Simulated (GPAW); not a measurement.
Two runs on RbCl (Fm-3m).

Symmetry: Fm-3m, No. 225, cubic system. The conventional cell has a = 6.579 Å, b = 6.579 Å, c = 6.579 Å, α = 90.00°, β = 90.00°, γ = 90.00°. Nearest to Rb lie 6 Cl at 3.29 Å. Nearest to Cl lie 6 Rb at 3.29 Å. Farther neighbours and most contacts between anions are not listed.

```xyz
2
Lattice="0.0000 3.2895 3.2895 3.2895 0.0000 3.2895 3.2895 3.2895 0.0000" Properties=species:S:1:pos:R:3 pbc="T T T"
Rb    0.0000    0.0000    0.0000
Cl    3.2895    3.2895    3.2895
```

The cell and positions come from the Crystallography Open Database and are kept as given unless a step says otherwise.

The first (GPAW, G0W0 on PBE, PAW, 4×4×4 mesh, 491 bands, screening to 210 eV, Godby-Needs plasmon pole) moved the gap on the mesh from 5.01 eV to 7.74 eV.

Question: What gap does the second give (GPAW, one-shot PBE0 on PBE, PAW, 4×4×4 mesh, static)?

7.05 eV, that is −0.69 eV from the first. A hybrid holds a fixed share of exchange, and no screening is computed.

Wall times in the study that this comes from, which may hold more runs than are used here (GPAW, RbCl, 2 atoms, cutoff 450 eV), all on 8 MPI ranks of Intel Xeon 6975P-C (Granite Rapids), shared host:

| run | level | k-mesh | bands | screening cutoff | frequencies | wall time |
| --- | --- | --- | --- | --- | --- | --- |
| SCF | PBE | 6×6×6 | – | – | – | 5.4 s |
| states at fixed density | PBE | 4×4×4 | 1068 | – | – | 8.7 s |
| G0W0 | PBE | 4×4×4 | 491 | 210 eV | plasmon pole | 4.3 min |
| hybrid levels | PBE0 on PBE | 4×4×4 | – | – | – | 3.4 s |

Each time is that of one step. Some steps read the files of earlier runs, which need not all be listed here.

[Paths, hosts, dates, memory and timing lines, banners, echoed tables and standing remarks are left out of the program output.]

[Logs are printed without paths, hosts, clocks, repeated set-up lines and the standing remarks that a program may print on its own settings, such as how far it seeks lower states.]

[Runs of the session that timed out or met a known fault of the program may be left out.]

[Hosts, paths, dates, database ids (printed as entryN), source tags and the programs' standing remarks are cut or masked in the printed files.]
